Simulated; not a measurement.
# Dielectric function and optical constants of HfS2

Wanted: where HfS2 starts to absorb, how strongly, and its refractive index.

Main program and level: unnamed code; DFT, PBE, plane-wave PAW, default files, scalar-relativistic, independent-particle optical response without local fields.

**What experiment says.**

For HfS2, 1T layered (bulk crystal), “Stress-Tuned Optical Transitions in Layered 1T-MX2 (M=Hf, Zr, Sn; X=S, Se) Crystals” (2022, pmc:9565717) quotes earlier work: band gap (fundamental indirect gap, first of three quoted experimental values) 1.96 eV [Literature value, temperature not stated; other quoted experiments give 1.80 and 1.87 eV.].

### 1. The structure

Symmetry: P-3m1, No. 164, trigonal system. Conventional cell: a = 3.640 Å, b = 3.640 Å, c = 6.056 Å, α = 90.00°, β = 90.00°, γ = 120.00°. Nearest to Hf lie 6 S at 2.54 Å. Nearest to S lie 3 Hf at 2.54 Å. Farther neighbours and most contacts between anions are not listed.

### 2. Ground state and bands

First the ground state: is it a metal or has it a gap?

This step: DFT, PBE, plane-wave PAW, default files, scalar-relativistic, ground state.

input.yaml

```yaml
crystal:
  lattice:
    - [3.63966418, 0.0, 0.0]
    - [-1.81983209, 3.1520416411, 0.0]
    - [0.0, 0.0, 6.05556247]
  atoms:
    - { symbol: Hf, position: [0.0, 0.0, 0.0] }
    - { symbol: S, position: [0.3333333333, 0.6666666667, 0.23604795] }
    - { symbol: S, position: [0.6666666667, 0.3333333333, 0.76395205] }
kpoints:
  mp_grid: { grid: [7, 7, 4] }
  band_path:
    path:
      - [[0.0, 0.0, 0.0], [0.5, 0.0, 0.0], [0.33333333, 0.33333333, 0.0], [0.0, 0.0, 0.0], [0.0, 0.0, 0.5], [0.5, 0.0, 0.5], [0.33333333, 0.33333333, 0.5], [0.0, 0.0, 0.5]]
      - [[0.5, 0.0, 0.5], [0.5, 0.0, 0.0]]
      - [[0.33333333, 0.33333333, 0.0], [0.33333333, 0.33333333, 0.5]]
    npoints: 6
scf:
  occupations: { method: fermi_dirac, width: 0.05 }
  n_extra_bands: 7
hamiltonian:
  xc: pbe
  pseudopotentials: { kind: paw }
output:
  forces: true
  stress: true
  populations: true
  write_bands: true
  write_density: true
  write_potential: true
  elf: true
  volumetric_format: npy
```

Launch:

```console
$ dft run input.yaml --threads 4 --pin off --max-ram 8192MiB --backend cpu --events-out ev --progress --plain --runs-dir out
```

Numbers of over 12 decimals in the logs are rounded to 6 here.

Log:

```text
scf.n_extra_bands = 7 over 19 filled bands (N_el = 38.0): the run solves 26 bands
Engine: dft, x86_64-unknown-linux-gnu
Pseudopotentials: kind: paw
Pseudopotential: Hf, paw, valence charge 26, recommended cutoff 420 eV (normal), Hf.paw
Pseudopotential: S, paw, valence charge 6, recommended cutoff 420 eV (normal), S.paw
Functional definition: PBE
  parameter kappa = 0.804
  parameter beta = 0.066725
  exchange = pbe_x(kappa = kappa, mu = beta*pi^2/3)
  correlation = pbe_c(beta = beta)
Crystal: 3 atoms, lattice volume = 69.472 Å³
Basis set: ecut = 420 eV, 1317 PW (Γ), exchange–correlation on 50×50×90 points (8 copies of the dense FFT grid, shifted against one another)
Bands: 26, of which v1, the nominal top of the filled ones, is band 19 counted from 1 (18 counted from 0)
Symmetry: 12 space group operations
Space group: P-3m1 (ITA 164), of the structure as read, at distance tolerance 4.1e-5 Å
k-points: 28 of 196
Non-local potential: Hf, projectors of the file, l = 0: 3, l = 1: 2, l = 2: 2, l = 3: 3
Non-local potential: S, projectors of the file, l = 0: 2, l = 1: 2, l = 2: 2
PAW form: soft (Blöchl's): semilocal exchange-correlation on the pseudo side does not see the compensation charge
PAW one-centre angular grid: Hf, 590 points (default); XC on 64 Gauss nodes
PAW one-centre angular grid: S, 110 points (default); XC on 64 Gauss nodes
Initial density: superposition of atomic densities (neutral atoms: chi_scale 0, normalization atom), corrected by the library's trained network
Initial wavefunctions: pseudopotential atomic-orbital guess
Functional: x = pbe(κ = 0.804, μ = 0.219515), c = pbe(β = 0.066725)
SCF iter   1: F=—  HF=-17530.184855 eV  |F-HF|=—  |Δ(HF+E_count)|=         —  Δρ=1.33e-3  dr2=5.74e-4  ethr=1.77e-3  ⟨swp⟩=5.9  Hψ=3181  notcnv=0  defer=4
preconditioner: auto → Resta (q_TF=auto, 2.467 Å⁻¹)  ε∞=4.4  [insulator: Δε(μ)=1.227 eV  Ē_g=13.225 eV  σ=0.050 eV  W_gap=1.00  n_scr=22 (ndim 8)  ℏωp=24.4 eV  f_vac=0.109  D(μ)=0.00/eV (n_scr^D=0)  ε∞_Penn≈4.4]
SCF iter   2: F=—  HF=-17530.184287 eV  |F-HF|=—  |Δ(HF+E_count)|=   5.68e-4  Δρ=8.19e-4  dr2=2.75e-4  ethr=1.51e-6  ⟨swp⟩=2.8  Hψ=1519  notcnv=0  defer=20
SCF iter   3: F=—  HF=-17530.184660 eV  |F-HF|=—  |Δ(HF+E_count)|=   3.72e-4  Δρ=2.76e-4  dr2=1.60e-4  ethr=7.23e-7  ⟨swp⟩=2.4  Hψ=1175  notcnv=0  defer=20
SCF iter   4: F=—  HF=-17530.184628 eV  |F-HF|=—  |Δ(HF+E_count)|=   3.19e-5  Δρ=1.28e-4  dr2=3.19e-5  ethr=4.21e-7  ⟨swp⟩=2.2  Hψ=1090  notcnv=0  defer=20
SCF iter   5: F=—  HF=-17530.184607 eV  |F-HF|=—  |Δ(HF+E_count)|=   2.10e-5  Δρ=8.00e-5  dr2=9.68e-6  ethr=8.40e-8  ⟨swp⟩=3.0  Hψ=1147  notcnv=0  defer=20
SCF iter   6: F=—  HF=-17530.184605 eV  |F-HF|=—  |Δ(HF+E_count)|=   2.03e-6  Δρ=3.28e-5  dr2=1.59e-6  ethr=2.55e-8  ⟨swp⟩=2.6  Hψ=1258  notcnv=0  defer=20
SCF iter   7: F=—  HF=-17530.184605 eV  |F-HF|=—  |Δ(HF+E_count)|=   5.64e-7  Δρ=1.00e-5  dr2=1.49e-7  ethr=4.17e-9  ⟨swp⟩=2.0  Hψ=843  notcnv=0  defer=20
SCF iter   8: F=-17530.184606 eV  HF=-17530.184606 eV  |F-HF|=1.16e-10  |Δ(HF+E_count)|=   5.94e-8  Δρ=2.61e-6  dr2=9.13e-9  ethr=2.63e-10  ⟨swp⟩=13.2  Hψ=4791  notcnv=0
SCF 1 converged in 8 iterations: F = -17530.184606 eV  dr2 = 9.13e-9
  greatest PAW one-centre occupation: 0.999 electrons in one spin orbital (limit 2), on the Hf atom at site 0 (counted from 0), in its partial waves of l = 0
NSCF: frozen V_eff on 57 k-points
SCF converged after 8 iterations
Free energy (F): -17530.184606 eV
Harris-Foulkes:  -17530.184606 eV  (|F-HF|=1.16e-10)
Internal energy: -17530.184605 eV  (E = F + TS)
E sigma→0 (E₀):  -17530.184605 eV
Entropy (-TS):   -0.000001 eV (-0.000 meV/atom)
Fermi energy:    9.024072 eV
--- Per-component energies (eV) ---
  E_band       = -229.935694
  E_kinetic    = 634.552406
  E_local      = -8468.060100  (includes V_loc(G=0)·N_el)
  E_nonlocal   = -1186.852096
  E_hartree    = 3908.071896
  E_xc         = -494.161562
  E_vxc        = -440.859513  (∫ρ·V_xc dr)
  E_paw        = -8127.430717  (= ΣΔE_a)
  E_vpaw       = 1415.145727  (= ΣTr[D̂ρ^β])
  E_aug_tail   = 0.000002  (compensation charges beyond the density's cutoff)
  E_ewald      = -3796.304433
  E_smearing   = -0.000001  (= −TS)
  E_closure    = 0.000000  (closes the sum)
  Σ components = -17530.184606   (vs F -17530.184606, Δ=0.00e0)
--- Forces (eV/Å), atoms counted from 1 ---
  atom   1  Hf     0.00000000     0.00000000     0.00000000
  atom   2  S     -0.00000000    -0.00000000     0.21379589
  atom   3  S     -0.00000000     0.00000000    -0.21379589
  max |Σ_I F_I| component: 1.85e-17 eV/Å
--- Stress (GPa, compression-positive) ---
        1.616680       0.000000       0.000000
        0.000000       1.616680       0.000000
        0.000000       0.000000       2.404561
  P = ⅓ Tr σ = 1.8793 GPa (18.793 kbar)
--- Band table (eV; the first three rows and the last of 28) ---
  k-point 0: bands = [... 15 lower, 5.6562, 8.3627, 8.3861, 8.3861, 10.4394, 10.4394, 11.1233, 13.9363, ... 3 higher]
  k-point 1: bands = [... 15 lower, 5.6689, 7.6230, 8.3415, 8.3415, 10.4246, 10.4246, 11.2939, 14.1468, ... 3 higher]
  k-point 2: bands = [... 15 lower, 5.6820, 6.8325, 8.2974, 8.2974, 10.4096, 10.4096, 11.3771, 14.3096, ... 3 higher]
  k-point 27: bands = [... 15 lower, 5.3522, 6.2231, 6.6437, 6.9042, 11.0865, 11.5480, 12.3163, 14.0740, ... 3 higher]
--- Löwdin populations: 3 sites ---
  site symbol       q [e]
     0     Hf     25.2291
     1      S      6.3144
     2      S      6.3144
  spilling = 0.003741 (of n_electrons = 38.000000)
```

Elapsed: 3 s, on 4 threads of Intel Xeon Platinum 8488C (Sapphire Rapids), shared host; peak memory 0.44 GiB.

Read-outs, printed or worked out from the files:

- free energy: -17530.1846 eV
- Fermi energy: 9.024 eV
- gap by band count: 1.231 eV
- electrons: 38
- symmetry operations: 12
- pressure: 1.879 GPa
- volume: 69.47 Å³
- gap on the path: 1.182 eV
- least direct gap on the path: 1.979 eV

There is a gap, 1.18 eV on the path, so no carriers' term is needed. The cell is left with a pressure of 1.9 GPa and forces up to 0.21 eV/Å, as it stands unrelaxed at this level.

The electronic bands at the labelled points (eV, zero at the Fermi level; v1 is the highest filled band, c1 the lowest empty one):

```
    point     v4     v3     v2     v1    c1    c2    c3    c4
        Γ  -3.37  -0.66  -0.64  -0.64  1.42  1.42  2.10  4.91
  halfway  -3.19  -3.09  -1.59  -0.98  1.10  2.66  2.94  4.86
        M  -3.05  -3.00  -2.35  -1.84  0.72  3.46  3.46  5.76
  halfway  -3.07  -2.85  -2.70  -2.19  1.58  3.16  3.28  5.09
        K  -4.06  -2.63  -2.63  -2.23  2.02  3.14  3.14  5.12
  halfway  -3.58  -2.93  -2.21  -1.09  1.68  2.22  3.41  4.38
        Γ  -3.37  -0.66  -0.64  -0.64  1.42  1.42  2.10  4.91
  halfway  -3.35  -1.40  -0.68  -0.68  1.40  1.40  2.27  5.12
        A  -3.34  -2.19  -0.73  -0.73  1.39  1.39  2.35  5.29
  halfway  -3.10  -2.79  -1.58  -1.33  1.01  2.71  3.25  4.44
        L  -3.16  -2.88  -1.67  -1.51  0.58  3.45  3.50  5.25
  halfway  -3.08  -2.98  -2.40  -1.78  1.36  3.20  3.28  4.99
        H  -4.21  -2.63  -2.37  -2.37  2.18  2.85  2.85  5.62
  halfway  -3.16  -2.62  -2.26  -1.31  1.86  1.92  3.54  4.58
        A  -3.34  -2.19  -0.73  -0.73  1.39  1.39  2.35  5.29
jump to L  -3.16  -2.88  -1.67  -1.51  0.58  3.45  3.50  5.25
  halfway  -3.11  -2.92  -1.90  -1.75  0.67  3.45  3.48  5.32
        M  -3.05  -3.00  -2.35  -1.84  0.72  3.46  3.46  5.76
jump to K  -4.06  -2.63  -2.63  -2.23  2.02  3.14  3.14  5.12
  halfway  -4.14  -2.50  -2.50  -2.42  2.10  2.99  2.99  5.36
        H  -4.21  -2.63  -2.37  -2.37  2.18  2.85  2.85  5.62
```

ELF in the ac plane at fractional y = 0.000, with atoms of Hf within 0.2 Å of it. It is the smooth field of the valence electrons, not physical close to the nuclei.

Ten even steps from '0' (0.00) to '9' (0.84), each cell a mean:
```
99951123212799
99731355421589
76422577742246
21125888874111
00147899986310
00257899987410
00247899886310
00135788875210
00023566653100
00001222211000
00000000000000
00000000000000
00000112110000
00013455542100
00135788765210
00146899886310
00257899987410
00147899987310
11125889875211
54323688753235
99731356531479
99951133212699
99961122112799
```
Atoms in or near the plane, at fractional coordinates: Hf at (0.00, 0.00).

Valence density in the ac plane at fractional y = 0.000, with atoms of Hf within 0.2 Å of it. It is the smooth field of the valence electrons, not physical close to the nuclei.

Ten steps, logarithmic in the rise over the least value, from '0' (0 e/Å³) to '9' (33 e/Å³), each cell a mean:
```
98641100012579
77521111111367
54311111111234
21111111111111
00001111111000
00001111111000
00000111110000
00000001000000
00000000000000
00000000000000
00000000000000
00000000000000
00000000000000
00000000000000
00000000000000
00000111100000
00001111110000
00001111111000
11111111111111
43211111111123
76521111111356
98631100012478
99742000012589
```
Atoms in or near the plane, at fractional coordinates: Hf at (0.00, 0.00).

[end of part 1 of 2]

[Logs are printed without paths, hosts, clocks, repeated set-up lines and the standing remarks that a program may print on its own settings, such as how far it seeks lower states.]

[Hosts, paths, dates, database ids (printed as entryN), source tags and the programs' standing remarks are cut or masked in the printed files.]
